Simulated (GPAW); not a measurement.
# S K ELNES/XANES of S on a P site in ZrCu2P2 from DFT

What would an atomic-resolution core-loss or X-ray measurement see at and around this defect? System: S on a P site in ZrCu2P2.

Calculated with GPAW 26.7.0; X-ray absorption from dipole matrix elements to empty bands, plane-wave PAW PBE.

**1. The structure**

The cell holds 15 atoms: 3 Zr, 6 Cu, 1 S and 5 P. Its edges and angles: a = 6.577 Å, b = 6.577 Å, c = 7.230 Å, α = 117.1°, β = 62.9°, γ = 120.0°. It derives from ZrCu2P2. S on a P site, neutral, in a 15-site supercell of ZrCu2P2.

**2. Relaxation**

The cell was built by hand, so its atoms are relaxed first: near-edge features follow bond lengths closely.

relax.py reads:

```python
import numpy as np
from ase import Atoms
from ase.parallel import parprint, paropen
from gpaw import GPAW, PW, FermiDirac, Mixer, MixerDif, setup_paths
from ase.optimize import BFGS

atoms = Atoms('Zr3Cu6SP5',
    cell=[[5.69573091, 3.28843177, 0],
     [0, -6.57686354, 0],
     [1.89857697, 3.28843177, -6.15259226]],
    scaled_positions=[[0, 0, 0],
     [0.3333333, 0.6666667, 0],
     [0.6666667, 0.3333333, 0],
     [0.2129627, 0.453704, 0.3611119],
     [0.546296, 0.1203706, 0.3611119],
     [0.8796294, 0.7870373, 0.3611119],
     [0.453704, 0.8796294, 0.6388881],
     [0.7870373, 0.546296, 0.6388881],
     [0.1203706, 0.2129627, 0.6388881],
     [0.0840578, 0.5826088, 0.7478264],
     [0.4173912, 0.2492755, 0.7478264],
     [0.7507245, 0.9159422, 0.7478264],
     [0.5826088, 0.7507245, 0.2521735],
     [0.9159422, 0.4173912, 0.2521735],
     [0.2492755, 0.0840578, 0.2521735]],
    magmoms=[0.0, 0.0, 0.0, 0.0, 0.0, 0.0, 0.0, 0.0, 0.0, 0.5, 0.0, 0.0, 0.0, 0.0, 0.0],
    pbc=True)
atoms.calc = GPAW(legacy_gpaw=True, mode=PW(400, force_complex_dtype=True), xc='PBE', setups={},
    kpts={'size': (3, 3, 3), 'gamma': True}, occupations=FermiDirac(0.08),
    charge=0, mixer=MixerDif(0.05, 8, 50), maxiter=150,
    convergence={'density': 0.0001, 'eigenstates': 1e-6}, txt='relax.txt')
steps = []
opt = BFGS(atoms, logfile='-')
opt.attach(lambda: steps.append([atoms.get_potential_energy(), float(np.linalg.norm(atoms.get_forces(), axis=1).max())]))
done = opt.run(fmax=0.06, steps=35)
out = dict(done=bool(done), steps=steps, frac=atoms.get_scaled_positions().tolist())
import json
with paropen('out.json', 'w') as f:
    json.dump(out, f)
```

The run is started by

```sh
> OMP_NUM_THREADS=1 mpirun -n 4 gpaw python relax.py
```

Numbers of over 12 decimals in the logs are rounded to 6 here.

Log:

```text
Input parameters:
  convergence: {density: 0.0001,
                eigenstates: 1e-06}
  kpts: {gamma: True,
         size: (3, 3, 3)}
  maxiter: 150
  mixer: {backend: pulay,
          beta: 0.05,
          method: difference,
          nmaxold: 8,
          weight: 50}
  mode: {ecut: 400.0,
         force_complex_dtype: True,
         name: pw}
  occupations: {fixmagmom: False,
                name: fermi-dirac,
[...]
13 P    -0.00385   -0.01665   -0.04480
 14 P    -0.01251    0.01163   -0.04481
Step     Time          Energy          fmax
BFGS:    0 22:23:07      -84.043149        0.501191
BFGS:    1 22:23:29      -84.066395        0.427482
BFGS:    2 22:24:04      -84.138709        0.156865
BFGS:    3 22:24:34      -84.147823        0.227832
BFGS:    4 22:24:56      -84.152262        0.221438
BFGS:    5 22:25:19      -84.158393        0.080148
BFGS:    6 22:25:37      -84.159649        0.047954
[key lines of the parts left out:]
Converged after 6 iterations.
Dipole moment: (-1.624036, 0.421382, 2.688519) |e|*Ang
Free energy:    -84.159649
Fermi level: 9.51254
```

Run time: 3.5 min. Hardware: 4 MPI ranks of AMD EPYC 9R14 (Zen 4), shared host; peak memory 0.57 GiB.

In 6 steps the energy fell by 117 meV (energies extrapolated to zero smearing) and the largest force to 0.048 eV/Å. Atom 3 (Zr; the text counts from 1, the script from 0) is among those that moved most, by 0.07 Å.

**3. Ground state of the crystal**

A plain self-consistent run shows whether there is a gap and which moments survive; both decide the set-up of the core-hole run.

scf.py reads:

```python
import numpy as np
from ase import Atoms
from ase.parallel import parprint, paropen
from gpaw import GPAW, PW, FermiDirac, Mixer, MixerDif, setup_paths
from gpaw.test import gen
setup_paths.insert(0, '.')
gen('S', name='nch1s', xcname='PBE', corehole=(1, 0, 0), write_xml=True)
from gpaw.mpi import world
world.barrier()

atoms = Atoms('Zr3Cu6SP5',
    cell=[[5.69573091, 3.28843177, 0],
     [0, -6.57686354, 0],
     [1.89857697, 3.28843177, -6.15259226]],
    scaled_positions=[[0.9979289, 0.0114165, 0.0039406],
     [0.3428796, 0.6687373, 0.0039404],
     [0.6552476, 0.3237849, 0.0039422],
     [0.2165394, 0.4501254, 0.3503738],
     [0.546311, 0.1203546, 0.3610586],
     [0.8809613, 0.7857001, 0.357102],
     [0.4635729, 0.8870399, 0.6357444],
     [0.7796294, 0.5456045, 0.6357449],
     [0.1210655, 0.2030987, 0.635745],
     [0.0812438, 0.5854273, 0.7562759],
     [0.4160157, 0.2506534, 0.7519594],
     [0.7491073, 0.9175634, 0.7526871],
     [0.5845614, 0.7502818, 0.2504709],
     [0.9163827, 0.4180853, 0.2504709],
     [0.2485783, 0.0821019, 0.250471]],
    magmoms=[0.0, 0.0, 0.0, 0.0, 0.0, 0.0, 0.0, 0.0, 0.0, 0.5, 0.0, 0.0, 0.0, 0.0, 0.0],
    pbc=True)
atoms.calc = calc = GPAW(legacy_gpaw=True, mode=PW(400, force_complex_dtype=True), xc='PBE', setups={9: 'nch1s'},
    kpts={'size': (3, 3, 3), 'gamma': True}, occupations=FermiDirac(0.05),
    charge=0, mixer=MixerDif(0.05, 8, 50), maxiter=150,
    convergence={'density': 0.0001, 'eigenstates': 1e-6}, txt='scf.txt')
energy = atoms.get_potential_energy() + calc.get_reference_energy()
ef = calc.get_fermi_level()
out = dict(energy=energy, fermi=ef, forces=atoms.get_forces().tolist(), magmoms=atoms.get_magnetic_moments().tolist())
parprint(f'all-electron energy {energy:.4f} eV, Fermi level {ef:.4f} eV')
ev = np.array([[calc.get_eigenvalues(k, s) for k in range(len(calc.get_ibz_k_points()))] for s in range(calc.get_number_of_spins())])
out['homo'], out['lumo'], out['counts'] = ev[ev < ef].max(), ev[ev > ef].min(), sorted(set((ev < ef).sum((0, 2)).tolist()))
out['filled'] = (ev[:, 0] < ef).sum(1).tolist()
import json
with paropen('out.json', 'w') as f:
    json.dump(out, f)
```

The run is started by

```sh
> OMP_NUM_THREADS=1 mpirun -n 4 gpaw python scf.py
```

Log:

```text
Input parameters:
  convergence: {density: 0.0001,
                eigenstates: 1e-06}
  kpts: {gamma: True,
         size: (3, 3, 3)}
  maxiter: 150
  mixer: {backend: pulay,
          beta: 0.05,
          method: difference,
          nmaxold: 8,
          weight: 50}
  mode: {ecut: 400.0,
         force_complex_dtype: True,
         name: pw}
  occupations: {fixmagmom: False,
                name: fermi-dirac,
                width: 0.05}
  setups: {9: nch1s}
  xc: PBE

Initialize ...

[... PAW data sets ...]

Reference energy: -621181.613245  # eV

Spin-polarized calculation.
Initial magnetic moment: 0.500000

[... convergence settings ...]
Symmetries present (total): 1
  [... symmetry matrices ...]

27 k-points: 3 x 3 x 3 Monkhorst-Pack grid
14 k-points in the irreducible part of the Brillouin zone
       k-points in crystal coordinates                weights
   0:     0.00000000    0.00000000    0.00000000          1/27
   1:     0.00000000    0.00000000    0.33333333          2/27
   2:     0.00000000    0.33333333   -0.33333333          2/27
   3:     0.00000000    0.33333333    0.00000000          2/27
   4:     0.00000000    0.33333333    0.33333333          2/27
   5:     0.33333333   -0.33333333   -0.33333333          2/27
   6:     0.33333333   -0.33333333    0.00000000          2/27
   7:     0.33333333   -0.33333333    0.33333333          2/27
   8:     0.33333333    0.00000000   -0.33333333          2/27
   9:     0.33333333    0.00000000    0.00000000          2/27
          ...
  13:     0.33333333    0.33333333    0.33333333          2/27

Wave functions: Plane wave expansion
  Cutoff energy: 400.000 eV
  Number of coefficients (min, max): 4173, 4192
  Pulay-stress correction: 0.000000 eV/Ang^3 (de/decut=0.000000)
  Using FFTW library
  Wavefunction extrapolation:
    Improved wavefunction reuse through dual PAW basis

Occupation numbers: Fermi-Dirac:
  width: 0.0500  # eV

Eigensolver
   Davidson(niter=2)

Densities:
  Coarse grid: 32*32*35 grid
  Fine grid: 64*64*70 grid
  Total Charge: 0.000000

Density mixing:
  Method: difference
  Backend: pulay
  Linear mixing parameter: 0.05
  old densities: 8
  Width of damping distribution: 1.1
  Damping of long wavelength oscillations: 50

[... Hamiltonian set-up ...]
Number of atoms: 15
Number of atomic orbitals: 117
Number of bands in calculation: 85
Number of valence electrons: 133
Bands to converge: occupied

... initialized

Initializing position-dependent things.

Density initialized from atomic densities
Creating initial wave functions:
  85 bands from LCAO basis set

                    Zr

             Zr
       Zr P    Cu  P

        Cu  P     Cu
          Cu   P   Cu

        S   Cu    P

Atomic positions and initial magnetic moments

Positions:
   0 Zr     5.691416    3.219495   -0.024245    ( 0.0000,  0.0000,  0.0000)
   1 Zr     1.960431   -3.257700   -0.024244    ( 0.0000,  0.0000,  0.0000)
   2 Zr     3.739599    0.038212   -0.024255    ( 0.0000,  0.0000,  0.0000)
   3 Cu     1.898562   -1.096158   -2.155707    ( 0.0000,  0.0000,  0.0000)
   4 Cu     3.797138    2.192267   -2.221446    ( 0.0000,  0.0000,  0.0000)
   5 Cu     5.695704   -1.096156   -2.197103    ( 0.0000,  0.0000,  0.0000)
   6 Cu     3.847396   -2.218910   -3.911476    ( 0.0000,  0.0000,  0.0000)
[...]
12 P      3.805043   -2.188554   -1.541045    ( 0.0000,  0.0000,  0.0000)
  13 P      5.695008    1.087428   -1.541045    ( 0.0000,  0.0000,  0.0000)
  14 P      1.891374    1.101117   -1.541046    ( 0.0000,  0.0000,  0.0000)

Unit cell:
           periodic     x           y           z      points  spacing
  1. axis:    yes    5.695731    3.288432    0.000000    32     0.1701
  2. axis:    yes    0.000000   -6.576864    0.000000    32     0.1701
  3. axis:    yes    1.898577    3.288432   -6.152592    35     0.1758

  Lengths:   6.576864   6.576864   7.229991
  Angles:  117.054130  62.945870 120.000000

Effective grid spacing dv^(1/3) = 0.1860

iter:   1   -97.985025                   +0.5018
iter:   2   -89.571499   -0.71  -1.17    +0.1860
iter:   3   -85.389651   -0.79  -1.27    -0.0172
iter:   4   -84.640207   -1.25  -1.38    -0.0054
iter:   5   -84.222822   -1.53  -1.50    -0.0001
iter:   6   -85.602476   -1.23  -1.66    +0.0005
iter:   7   -84.439589   -1.80  -1.67    +0.0002
iter:   8   -84.745295   -1.08  -1.97    -0.0000
iter:   9   -84.153201   -2.07  -2.02    -0.0000
iter:  10   -84.128009   -2.81  -2.61    -0.0000
iter:  11   -84.125785c  -3.66  -2.96    -0.0000
iter:  12   -84.127813c  -3.60  -3.08    -0.0000
iter:  13   -84.125754c  -4.08  -3.21    -0.0000
iter:  14   -84.125083c  -4.77  -3.41    -0.0000
iter:  15   -84.124860c  -5.52  -3.50    -0.0000
iter:  16   -84.124920c  -5.66  -3.61    -0.0000
iter:  17   -84.124692c  -4.97  -3.82    -0.0000
iter:  18   -84.124693c  -6.24c -4.16c   -0.0000

Converged after 18 iterations.

Dipole moment: (-1.623195, 0.422152, 2.684991) |e|*Ang

Total magnetic moment: (0.000000, 0.000000, -0.000000)
Local magnetic moments:
   0 Zr ( 0.000000,  0.000000, -0.000000)
   1 Zr ( 0.000000,  0.000000, -0.000000)
   2 Zr ( 0.000000,  0.000000, -0.000000)
   3 Cu ( 0.000000,  0.000000, -0.000000)
   4 Cu ( 0.000000,  0.000000, -0.000000)
   5 Cu ( 0.000000,  0.000000, -0.000000)
   6 Cu ( 0.000000,  0.000000, -0.000000)
   7 Cu ( 0.000000,  0.000000, -0.000000)
   8 Cu ( 0.000000,  0.000000, -0.000000)
   9 S  ( 0.000000,  0.000000,  0.000000)
  10 P  ( 0.000000,  0.000000,  0.000000)
  11 P  ( 0.000000,  0.000000, -0.000000)
  12 P  ( 0.000000,  0.000000,  0.000000)
  13 P  ( 0.000000,  0.000000,  0.000000)
  14 P  ( 0.000000,  0.000000,  0.000000)

Energy contributions relative to reference atoms: (reference = -621181.613245)

Kinetic:         -4.147251
Potential:       -7.803939
External:        +0.000000
XC:             -74.180914
Entropy (-ST):   -0.026130
Local:           +2.020477
SIC:             +0.000000
--------------------------
Free energy:    -84.137758
Extrapolated:   -84.124693

Spin contamination: 0.000001 electrons
Showing only first 2 kpts
                      Up                     Down
 Kpt  Band  Eigenvalues  Occupancy  Eigenvalues  Occupancy
  0    64      9.41684    0.93180      9.41684    0.93180
  0    65      9.52682    0.60233      9.52682    0.60233
  0    66      9.52686    0.60211      9.52686    0.60211
  0    67      9.63126    0.15794      9.63126    0.15794

  1    64      9.14371    0.99969      9.14371    0.99969
  1    65      9.15345    0.99962      9.15345    0.99962
  1    66      9.71663    0.03290      9.71662    0.03290
  1    67      9.71974    0.03097      9.71974    0.03097

Fermi level: 9.54758

No gap
No difference between direct/indirect transitions

Forces in eV/Ang:
  0 Zr   -0.00309    0.01234   -0.00595
  1 Zr   -0.00917   -0.00885   -0.00592
  2 Zr    0.01222   -0.00350   -0.00596
  3 Cu   -0.00004    0.00000   -0.00192
  4 Cu   -0.00003   -0.00002   -0.04540
  5 Cu   -0.00003   -0.00001    0.01365
  6 Cu    0.00273    0.00008    0.02824
[...]
12 P     0.01143    0.00148   -0.04148
 13 P    -0.00444   -0.01072   -0.04148
 14 P    -0.00708    0.00917   -0.04149
Scalar-relativistic atomic PBE calculation for S (Sulfur, Z=16)
Core hole in 1s state (1s occupation: 2.0)
450 radial gridpoints.
|------------------------------------------------|
|------------------------------------------------|
[... the atom generator's iteration count ...]

Energy contributions:
-------------------------
Kinetic:     +400.475044
XC:           -25.464799
Potential:   -774.020431
-------------------------
Total:       -399.010186

state      eigenvalue         ekin         rmax
-----------------------------------------------
1s^2.0 :   -88.400017   122.217219        0.063
2s^2.0 :    -7.779192    18.562705        0.388
2p^6.0 :    -5.751522    17.633089        0.326
3s^2.0 :    -0.634076     2.729428        1.412
3p^4.0 :    -0.257545     1.914451        1.605
-----------------------------------------------
(units: Bohr and Hartree)

Generating PAW setup
Kinetic energy of the core from tauc = 388.453022
Cutoffs:
rc(s)=1.840
rc(p)=1.850
rc(d)=1.700
rc(vbar)=1.720
rc(comp)=1.430
rc(nct)=1.850

Kinetic energy of the core states: 387.358382
Charge: 0.0
Core electrons: 10.0
Valence electrons: 6.0
Pseudo-core charge: 0.058697
Shape function alpha=4.890
Pseudo-electron charge 6.443685
state    eigenvalue         norm
--------------------------------
3s(2) :    -0.634076     1.192540
*s    :     0.365924
3p(4) :    -0.257545     0.999977
*p    :     0.742455
*d    :     0.000000
--------------------------------

Diagonalizing with gridspacing h=0.050

state   all-electron     PAW
-------------------------------
3s:      -0.634076    -0.634693
3p:      -0.257545    -0.257957
*d:                    0.042231
*f:                    0.074234
-------------------------------
all-electron energy -621265.7379 eV, Fermi level 9.5476 eV
```

Wall time 61 s (4 MPI ranks); peak memory 0.54 GiB.

The mesh shows no gap, so the system is treated as a metal and the core electron is put at the Fermi level (neutral cell).

**4. Cell without a hole, the energy reference**

The photon energy needs a difference of total energies, so the cell and mesh of the coming hole run are first run without a hole.

scf.py, as its differences from that of step 3:

```diff
@@ -32,3 +32,3 @@
 atoms.calc = calc = GPAW(legacy_gpaw=True, mode=PW(400, force_complex_dtype=True), xc='PBE', setups={9: 'nch1s'},
-    kpts={'size': (3, 3, 3), 'gamma': True}, occupations=FermiDirac(0.05),
+    kpts={'size': (3, 3, 3), 'gamma': True}, occupations=FermiDirac(0.1),
     charge=0, mixer=MixerDif(0.05, 8, 50), maxiter=150,
```

Log:

```text
Input parameters:
  convergence: {density: 0.0001,
                eigenstates: 1e-06}
  kpts: {gamma: True,
         size: (3, 3, 3)}
  maxiter: 150
  mixer: {backend: pulay,
          beta: 0.05,
          method: difference,
          nmaxold: 8,
          weight: 50}
  mode: {ecut: 400.0,
         force_complex_dtype: True,
         name: pw}
  occupations: {fixmagmom: False,
                name: fermi-dirac,
[...]
3s(2) :    -0.634076     1.192540
*s    :     0.365924
3p(4) :    -0.257545     0.999977
*p    :     0.742455
*d    :     0.000000
--------------------------------

Diagonalizing with gridspacing h=0.050

state   all-electron     PAW
-------------------------------
3s:      -0.634076    -0.634693
3p:      -0.257545    -0.257957
*d:                    0.042231
*f:                    0.074234
-------------------------------
all-electron energy -621265.7326 eV, Fermi level 9.4947 eV
[key lines of the parts left out:]
Converged after 17 iterations.
Dipole moment: (-1.624523, 0.421377, 2.688308) |e|*Ang
Free energy:    -84.180979
Fermi level: 9.49474
```

Wall time 57 s (4 MPI ranks); peak memory 0.54 GiB.

Reference energy: -621265.733 eV with the cores included.

(Part 1 of 3 ends here.)

[Banner, clock and machine lines of the logs are left out without a mark of their own.]

[Logs are printed without paths, hosts, clocks, repeated set-up lines and the standing remarks that a program may print on its own settings, such as how far it seeks lower states.]

[Hosts, paths, dates, database ids (printed as entryN), source tags and the programs' standing remarks are cut or masked in the printed files.]

[Lists of maxima count a maximum above −3 eV only where it reaches 4 % of the highest in the window and stands out from its surroundings by 2 % of it (1.5 % where it reaches 55 %); shoulders and weaker maxima are passed over, and of the rest the first, up to two pre-edge ones and the few strongest are named.]
